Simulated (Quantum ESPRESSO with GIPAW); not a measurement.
# Solid-state NMR of Al2O3 by GIPAW

Aim: the magnetic shielding of every site in Al2O3.

Program: Quantum ESPRESSO with GIPAW 8.0dev (patched build). Level of theory: DFT, PBEsol, plane-wave PAW (pslibrary 1.0.0 recipes), scalar-relativistic, GIPAW; a patched development version of the program. Results are calculated unless marked as measured.

## 1. Set-up

The structure is trigonal, space group R3m (No. 160). Conventional cell: a = 3.002 Å, b = 3.002 Å, c = 17.300 Å, α = 90.00°, β = 90.00°, γ = 120.00°. Nearest to Al lie 5 O at 1.73 to 1.96 Å. Nearest to Al lie 6 O at 1.96 to 1.98 Å. Nearest to O lie 4 Al at 1.96 Å. Nearest to O lie 4 Al at 1.92 to 1.98 Å. O has 3 Al at 1.73 Å nearest. Farther neighbours and most contacts between anions are not listed.

The cell is a computed entry of the Materials Project; it need not be the form that is stable at ambient conditions.

## 2. The SCF step

GIPAW is a response on top of the ground state, so the wavefunctions come first. Their errors pass straight into the induced current, hence the tight threshold. No empty states are asked for: the response is solved without them. The mesh has a spacing of 0.35 Å⁻¹ at most. The PAW files were made with ld1.x from the pslibrary 1.0.0 recipes, with GIPAW reconstruction switched on.

Input file scf.in:

```
&control
  calculation = 'scf'
  prefix = 'x'
  outdir = './tmp/'
  pseudo_dir = './'
/
&system
  ibrav = 0
  nat = 5
  ntyp = 2
  ecutwfc = 55
  ecutrho = 330
  nbnd = 12
/
&electrons
  conv_thr = 1.0d-10
  mixing_beta = 0.7
  electron_maxstep = 100
/
ATOMIC_SPECIES
  Al 26.982 Al.pbesol-n-kjpaw_psl.1.0.0-gipaw.UPF
  O 15.999 O.pbesol-n-kjpaw_psl.1.0.0-gipaw.UPF
CELL_PARAMETERS angstrom
  1.50084325 0.86651225 5.76671378
  -1.50084325 0.86651225 5.76671378
  0.00000000 -1.73302451 5.76671378
ATOMIC_POSITIONS crystal
  Al 0.30673961 0.30673961 0.30673961
  Al 0.80706128 0.80706128 0.80706128
  O 0.19349481 0.19349481 0.19349481
  O 0.41787587 0.41787587 0.41787587
  O 0.97182741 0.97182741 0.97182741
K_POINTS automatic
  7 7 7 0 0 0
```

The run is started by

```console
$ mpirun -np 4 pw.x -nk 4 -in scf.in > scf.out
```

Output:

```text
using ibrav=0 with symmetry is DISCOURAGED, use correct ibrav instead

     bravais-lattice index     =            0
     lattice parameter (alat)  =      11.3790  a.u.
     unit-cell volume          =     303.6591 (a.u.)^3
     number of atoms/cell      =            5
     number of atomic types    =            2
     number of electrons       =        24.00
     number of Kohn-Sham states=           12
     kinetic-energy cutoff     =      55.0000  Ry
     charge density cutoff     =     330.0000  Ry
     scf convergence threshold =      1.0E-10
     mixing beta               =       0.7000
     number of iterations used =            8  plain     mixing
     Exchange-correlation= SLA-PW-PSX-PSC
                           (   1   4  10   8   0   0   0)
[...]
Al                3.00    26.98200     Al( 1.00)
     O                 6.00    15.99900     O ( 1.00)

      6 Sym. Ops. (no inversion) found
[...]
number of k points=    44
[...]
Dense  grid:    30795 G-vectors     FFT dimensions: (  72,  72,  72)

     Smooth grid:    16761 G-vectors     FFT dimensions: (  54,  54,  54)

     Check: negative core charge=   -0.000002

     Initial potential from superposition of free atoms

     starting charge      23.9956, renormalised to      24.0000
     Starting wfcs are   20 randomized atomic wfcs

     Self-consistent Calculation

     iteration #  1     ecut=    55.00 Ry     beta= 0.70
     Davidson diagonalization with overlap
     ethr =  1.00E-02,  avg # of iterations =  1.0

     total energy              =    -200.37294709 Ry
     estimated scf accuracy    <       1.29006696 Ry

     iteration #  2     ecut=    55.00 Ry     beta= 0.70
     Davidson diagonalization with overlap
     ethr =  5.38E-03,  avg # of iterations =  4.0

     total energy              =    -201.12736196 Ry
     estimated scf accuracy    <       0.23172809 Ry

     iteration #  3     ecut=    55.00 Ry     beta= 0.70
     Davidson diagonalization with overlap
     ethr =  9.66E-04,  avg # of iterations =  3.8

     total energy              =    -201.10413766 Ry
     estimated scf accuracy    <       0.15463199 Ry

[...]
c_bands: 1 eigenvalues not converged on the other pools
[...]
total energy              =    -201.17610332 Ry
[...]
iteration # 43     ecut=    55.00 Ry     beta= 0.70
     Davidson diagonalization with overlap
     ethr =  1.62E-12,  avg # of iterations =  3.3

     total energy              =    -201.17610332 Ry
     estimated scf accuracy    <          5.4E-10 Ry

     iteration # 44     ecut=    55.00 Ry     beta= 0.70
     Davidson diagonalization with overlap
     ethr =  1.62E-12,  avg # of iterations =  5.2

     End of self-consistent calculation
     [one-electron energies left out]

!    total energy              =    -201.17610332 Ry
     total all-electron energy =     -1420.118452 Ry
     estimated scf accuracy    <          3.8E-11 Ry

     The total energy is the sum of the following terms:
     one-electron contribution =     -20.33122942 Ry
     hartree contribution      =      27.92513848 Ry
     xc contribution           =     -27.95277000 Ry
     ewald contribution        =     -85.91633103 Ry
     one-center paw contrib.   =     -94.90091135 Ry

     convergence has been achieved in  44 iterations
[...]
JOB DONE.
```

Run time: 2.4 min. Hardware: 4 MPI ranks of Arm Neoverse V1, shared host; peak memory 0.61 GiB; 9.5 min of CPU time.

It converged in 44 cycles to an estimated accuracy of 4e-11 Ry, on 44 irreducible k-points.

## 3. Shieldings

The job finds the current that a weak uniform field induces (applied as a long wave, q_gipaw) and the field that this current makes at each nucleus. On atoms with p or d valence electrons much of the paramagnetic part arises close to the nucleus, where the PAW partial waves rebuild the true states. pawproj makes the reconstruction use the PAW data sets' own projectors.

Input file nmr.in:

```
&inputgipaw
  job = 'nmr'
  prefix = 'x'
  tmp_dir = './tmp/'
  restart_mode = 'from_scratch'
  verbosity = 'low'
  q_gipaw = 0.01
  spline_ps = .true.
  conv_threshold = 1.0d-11
  use_nmr_macroscopic_shape = .false.
  pawproj(1) = .true.
  pawproj(2) = .true.
/
```

The run is started by

```console
$ mpirun -np 4 gipaw.x -in nmr.in > nmr.out
```

Output:

```text
[banner, memory and clock lines left out]
[a note of our patched build left out]

     Parallelizing q-star over 1 images

     IMPORTANT: XC functional enforced from input :
     Exchange-correlation= PBESOL
                           (   1   4  10   8   0   0   0)
     Any further DFT definition will be discarded
     Please, verify this is what you really want

     Check: negative core charge=   -0.000002
[...]
WARNING: some symmetry operations do not permute x, y and z, so the susceptibility and the shape term are
     wrong: all shieldings move alike (in wurtzite BN nosym gave 13 and 6 ppm more at 3 and 6 points an axis).
     Run pw.x with nosym, and raise the mesh until the susceptibility stays

     alpha_pv=     39.6333 eV

     spline_ps is .false., expect some extrapolation errors

     q-space interpolation up to    66.00 Rydberg

     GIPAW job: nmr
     NMR macroscopic correction: no
[...]
Computing the magnetic susceptibility     isolve=0    ethr=  0.1000E-10
     Starting from scratch
     k-point #    1 of    44      pool #  1    cpu time:       0.9
[...]
End of magnetic susceptibility calculation

     f-sum rule (1st term):
           -22.5497         -0.0000         -0.0000
            -0.0000        -22.5497         -0.0000
            -0.0000         -0.0000        -22.5241

     f-sum rule (2nd term):
            -0.4904          0.0000          0.0000
            -0.0000         -0.4904         -0.0000
             0.0000         -0.0000         -0.5143

     f-sum rule (should be   -23.0373):
           -23.0400         -0.0000         -0.0000
            -0.0000        -23.0400         -0.0000
            -0.0000         -0.0000        -23.0385

[... susceptibilities left out ...]
     Contributions to the NMR chemical shifts: -------------------------------

     Macroscopic shape contribution in ppm:                    0.00
             0.0000          0.0000          0.0000
             0.0000          0.0000          0.0000
             0.0000          0.0000          0.0000

     Core contribution in ppm:

     Atom  1  Al  pos: (  0.000000 -0.000000  0.881283)  core sigma:         765.91
     Atom  2  Al  pos: ( -0.000000 -0.000000  2.318740)  core sigma:         765.91
     Atom  3  O   pos: ( -0.000000 -0.000000  0.555923)  core sigma:         270.50
     Atom  4  O   pos: (  0.000000 -0.000000  1.200585)  core sigma:         270.50
     Atom  5  O   pos: (  0.000000 -0.000000  2.792124)  core sigma:         270.50

     Bare contribution in ppm:

     Atom  1  Al  pos: (  0.000000 -0.000000  0.881283)  bare sigma:         -21.06
[...]
Atom  2  Al  pos: ( -0.000000 -0.000000  2.318740)  bare sigma:         -19.31
[...]
Atom  3  O   pos: ( -0.000000 -0.000000  0.555923)  bare sigma:          32.35
[...]
Atom  4  O   pos: (  0.000000 -0.000000  1.200585)  bare sigma:          31.73
[...]
Atom  5  O   pos: (  0.000000 -0.000000  2.792124)  bare sigma:          46.26
[...]
Diamagnetic contribution in ppm:

     Atom  1  Al  pos: (  0.000000 -0.000000  0.881283)  dia sigma:           2.52
[...]
Atom  2  Al  pos: ( -0.000000 -0.000000  2.318740)  dia sigma:           1.99
[...]
Atom  3  O   pos: ( -0.000000 -0.000000  0.555923)  dia sigma:          17.92
[...]
Atom  4  O   pos: (  0.000000 -0.000000  1.200585)  dia sigma:          17.87
[...]
Atom  5  O   pos: (  0.000000 -0.000000  2.792124)  dia sigma:          18.65
[...]
Paramagnetic contribution in ppm:

     Atom  1  Al  pos: (  0.000000 -0.000000  0.881283)  para sigma:        -248.88
[...]
Atom  2  Al  pos: ( -0.000000 -0.000000  2.318740)  para sigma:        -212.79
[...]
Atom  3  O   pos: ( -0.000000 -0.000000  0.555923)  para sigma:          10.77
[...]
Atom  4  O   pos: (  0.000000 -0.000000  1.200585)  para sigma:          10.67
[...]
Atom  5  O   pos: (  0.000000 -0.000000  2.792124)  para sigma:          36.81
[...]
Paramagnetic US occ-occ contribution in ppm:

     Atom  1  Al  pos: (  0.000000 -0.000000  0.881283)  para_oo sigma:          -1.63
[...]
Atom  2  Al  pos: ( -0.000000 -0.000000  2.318740)  para_oo sigma:          -0.62
[...]
Atom  3  O   pos: ( -0.000000 -0.000000  0.555923)  para_oo sigma:          -0.82
[...]
Atom  4  O   pos: (  0.000000 -0.000000  1.200585)  para_oo sigma:          -0.82
[...]
Atom  5  O   pos: (  0.000000 -0.000000  2.792124)  para_oo sigma:          -1.02
[...]
Paramagnetic US L_R Q_R contribution in ppm:

     Atom  1  Al  pos: (  0.000000 -0.000000  0.881283)  para_lq sigma:          -1.27
[...]
Atom  2  Al  pos: ( -0.000000 -0.000000  2.318740)  para_lq sigma:          -0.03
[...]
Atom  3  O   pos: ( -0.000000 -0.000000  0.555923)  para_lq sigma:        -207.14
[...]
Atom  4  O   pos: (  0.000000 -0.000000  1.200585)  para_lq sigma:        -208.19
[...]
Atom  5  O   pos: (  0.000000 -0.000000  2.792124)  para_lq sigma:        -203.84
[...]
Total NMR chemical shifts in ppm: ---------------------------------------
     (adopting the Simpson convention for anisotropy and asymmetry)-----------

     Atom  1  Al  pos: (  0.000000 -0.000000  0.881283)  Total sigma:         495.59
           527.0627          0.0000          0.0000
            -0.0000        527.0627         -0.0000
             0.0000         -0.0000        432.6500

     Al      1    anisotropy:    -94.41    eta:    0.0000
[...]
Atom  2  Al  pos: ( -0.000000 -0.000000  2.318740)  Total sigma:         535.15
           536.2575         -0.0000          0.0000
            -0.0000        536.2575         -0.0000
            -0.0000         -0.0000        532.9438

     Al      2    anisotropy:     -3.31    eta:    0.0000
[...]
Atom  3  O   pos: ( -0.000000 -0.000000  0.555923)  Total sigma:         123.59
           119.8088         -0.0000         -0.0000
            -0.0000        119.8088         -0.0000
            -0.0000         -0.0000        131.1577

     O       3    anisotropy:     11.35    eta:    0.0000
[...]
Atom  4  O   pos: (  0.000000 -0.000000  1.200585)  Total sigma:         121.77
           126.4405          0.0000          0.0000
             0.0000        126.4405         -0.0000
             0.0000         -0.0000        112.4208

     O       4    anisotropy:    -14.02    eta:    0.0000
[...]
Atom  5  O   pos: (  0.000000 -0.000000  2.792124)  Total sigma:         167.35
           169.8513         -0.0000          0.0000
             0.0000        169.8513         -0.0000
            -0.0000         -0.0000        162.3605

     O       5    anisotropy:     -7.49    eta:    0.0000
[...]
```

Elapsed: 10 min, on 4 MPI ranks; peak memory 0.49 GiB; 40 min of CPU time.

The f-sum rule is met to 0.0027 of 23.0 (0.01 %). Converged shieldings require that this miss be small, but a small miss does not prove them. gipaw.x warns that with these symmetry operations the susceptibility and the shape term are unreliable; the other terms are not touched.

From the symmetric part of each tensor, with principal values σ11 ≤ σ22 ≤ σ33: σ_iso is their mean, the span is σ33 − σ11 and the skew 3(σ_iso − σ22)/span. (gipaw.x prints an anisotropy in another convention.)

| site | atom no. | atoms in cell | σ_iso (ppm) | span (ppm) | skew |
| --- | --- | --- | --- | --- | --- |
| Al(1) | 1 | 1 | 495.6 | 94.4 | -1.00 |
| Al(2) | 2 | 1 | 535.2 | 3.3 | -1.00 |
| O(1) | 3 | 1 | 123.6 | 11.3 | 1.00 |
| O(2) | 4 | 1 | 121.8 | 14.0 | -1.00 |
| O(3) | 5 | 1 | 167.4 | 7.5 | -1.00 |

The macroscopic shape term is switched off. For a spherical sample the valence susceptibility of this run would add about 9 ppm to every site, a rough estimate, since the susceptibility converges slowly and lacks part of the PAW terms, above all in hexagonal and trigonal cells. Differences within the crystal don't depend on it, but shieldings of different compounds can't be compared to better than a few ppm without it.

An axis of order three or more runs through Al(1), Al(2), O(1), O(2) and O(3), so two principal values coincide and the skew is ±1. In this run the largest span is that of Al(1) (site symmetry 3m), with principal values 432.6, 527.1 and 527.1 ppm.

27Al and 17O also have a quadrupolar coupling here. It is not given: on PAW files the efg job of this gipaw.x leaves out the augmentation charge of neighbouring atoms and can miss by tens of per cent.

## 4. NMR parameters by site

Covalently bonded atoms count as neighbours within 1.18 times the sum of their radii. Otherwise a cation's neighbours lie within 1.2 times its shortest bond (1.3 for large cations, each anion's radius taken off where they differ), and an anion's are the cations that count it.

| site | atom no. | atoms in cell | surroundings | bonds (Å) | σ_iso (ppm) |
| --- | --- | --- | --- | --- | --- |
| Al(1) | 1 | 1 | AlO5 | 1.73 to 1.96 | 495.6 |
| Al(2) | 2 | 1 | AlO6 | 1.96 to 1.98 | 535.2 |
| O(1) | 3 | 1 | bound to Al4 | 1.961 | 123.6 |
| O(2) | 4 | 1 | bound to Al4 | 1.92 to 1.98 | 121.8 |
| O(3) | 5 | 1 | bound to Al3 | 1.733 | 167.4 |

By surroundings the Al shieldings are 5-coordinate: 495.6; 6-coordinate: 535.2 ppm. By surroundings the O shieldings are 4-coordinate: 121.8 to 123.6; 3-coordinate: 167.4 ppm.

## 5. Cost against result

Each row names what was changed: another mesh tests the sampling of the zone; another functional shows how far the paramagnetic term hangs on the exchange-correlation form; another cutoff tests the basis.

Changes of σ_iso (ppm) against the run above (PBEsol, cutoffs 55 and 330 Ry, mesh 7×7×7, 50 min). Times are CPU times of pw.x and gipaw.x together, on 4 MPI ranks of Arm Neoverse V1, shared host; on a shared host they are rough.

| run | CPU time | f-sum miss | Al(1) | Al(2) | O(1) | O(2) | O(3) |
| --- | --- | --- | --- | --- | --- | --- | --- |
| mesh 9×9×9 | 1.5 h | 0.0013 | +0.0 | +0.1 | +0.5 | +0.6 | +0.3 |
| PBE | 46 min | 0.0027 | +3.7 | +2.6 | +9.0 | +8.8 | +9.2 |
| cutoffs 45 and 330 Ry | 32 min | 0.0054 | +0.0 | +0.0 | -0.4 | -0.4 | -0.4 |

The largest move is +9.2 ppm, on O(3), from PBE.

## 6. A run with a fault

For contrast, the same job on a spoilt input.

scf.in, as its differences from that of step 2:

```diff
@@ -10,4 +10,4 @@
   ntyp = 2
-  ecutwfc = 55
-  ecutrho = 330
+  ecutwfc = 25
+  ecutrho = 300
   nbnd = 12
```

The run is started by

```console
$ mpirun -np 4 pw.x -nk 4 -in scf.in > scf.out
```

This SCF reached its threshold; then the response:

nmr.in is that of step 3.

The run is started by

```console
$ mpirun -np 4 gipaw.x -in nmr.in > nmr.out
```

Output:

```text
[banner, memory and clock lines left out]
[a note of our patched build left out]

     Parallelizing q-star over 1 images

     IMPORTANT: XC functional enforced from input :
     Exchange-correlation= PBESOL
                           (   1   4  10   8   0   0   0)
     Any further DFT definition will be discarded
     Please, verify this is what you really want

[...]
WARNING: some symmetry operations do not permute x, y and z, so the susceptibility and the shape term are
     wrong: all shieldings move alike (in wurtzite BN nosym gave 13 and 6 ppm more at 3 and 6 points an axis).
     Run pw.x with nosym, and raise the mesh until the susceptibility stays

     alpha_pv=     43.3559 eV

     spline_ps is .false., expect some extrapolation errors

     q-space interpolation up to    30.00 Rydberg

     GIPAW job: nmr
     NMR macroscopic correction: no
[...]
Computing the magnetic susceptibility     isolve=0    ethr=  0.1000E-10
     Starting from scratch
     k-point #    1 of    44      pool #  1    cpu time:       0.9
[...]
Atom  4  O   pos: (  0.000000 -0.000000  1.200585)  para_lq sigma:        -101.62
[...]
Atom  5  O   pos: (  0.000000 -0.000000  2.792124)  para_lq sigma:         -99.83
[...]
Total NMR chemical shifts in ppm: ---------------------------------------
     (adopting the Simpson convention for anisotropy and asymmetry)-----------

     Atom  1  Al  pos: (  0.000000 -0.000000  0.881283)  Total sigma:         489.73
[...]
Al      1    anisotropy:    -89.75    eta:    0.0000
[...]
Atom  2  Al  pos: ( -0.000000 -0.000000  2.318740)  Total sigma:         525.05
[...]
Al      2    anisotropy:      0.53    eta:    0.0000
[...]
Atom  3  O   pos: ( -0.000000 -0.000000  0.555923)  Total sigma:         205.39
[...]
O       3    anisotropy:      7.18    eta:    0.0000
[...]
Atom  4  O   pos: (  0.000000 -0.000000  1.200585)  Total sigma:         203.10
[...]
O       4    anisotropy:    -13.90    eta:    0.0000
[...]
Atom  5  O   pos: (  0.000000 -0.000000  2.792124)  Total sigma:         236.77
[...]
O       5    anisotropy:     -6.01    eta:    0.0000
[...]
```

Wall time 2.8 min (4 MPI ranks); peak memory 0.41 GiB.

The run ends without an error, but the fault (a cutoff far too low) moves σ_iso of O(1) by +81.8 ppm (both without the shape term); the f-sum rule is missed by 0.87 electrons. Its numbers are not to be used. The PAW projectors and the first-order states are not held by so few waves.

## 7. What came out

```json
{"27Al shielding without shape term": "495.6, 535.2 ppm", "17O shielding without shape term": "121.8, 123.6, 167.4 ppm"}
```

In words: 27Al has 2 sites, in the ratio 1:1: Al(1) (AlO5) at a shielding of 495.6 and Al(2) (AlO6) at a shielding of 535.2 ppm, shape term left out. A shift needs a reference, δ = σ_ref − σ, fixed on measured compounds; for 27Al of this kind at this level too few were at hand, or they scattered too widely about a line, so none is given. Going to mesh 9×9×9 changes no isotropic shielding by more than 0.63 ppm, so the main run is converged in that respect. A higher cutoff was not carried through on these files. The cheaper run with cutoffs 45 and 330 Ry takes about 65 % of the time and is off by 0.048 ppm on Al(1), and by 0.44 ppm at most. The largest change with the functional is 9.2 ppm in absolute shielding; part of that drops out once each functional has its own reference line. This build of gipaw.x prints that it is not audited and that its numbers are no references by themselves. It also reports spline_ps as false although the input sets it; why was not traced. pw.x warned of eigenvalues not converged in some cycles of 3 ground-state runs, which then met the threshold.

[Banner, clock, file and message-heading lines were taken out of the pw.x and gipaw.x logs.]

[Logs are printed without paths, hosts, clocks, repeated set-up lines and the standing remarks that a program may print on its own settings, such as how far it seeks lower states.]

[Hosts, paths, dates, database ids (printed as entryN), source tags and the programs' standing remarks are cut or masked in the printed files.]

[Where no reference line passes its bar on scatter, no shift is given, so a measured shift of this compound may stand uncompared.]
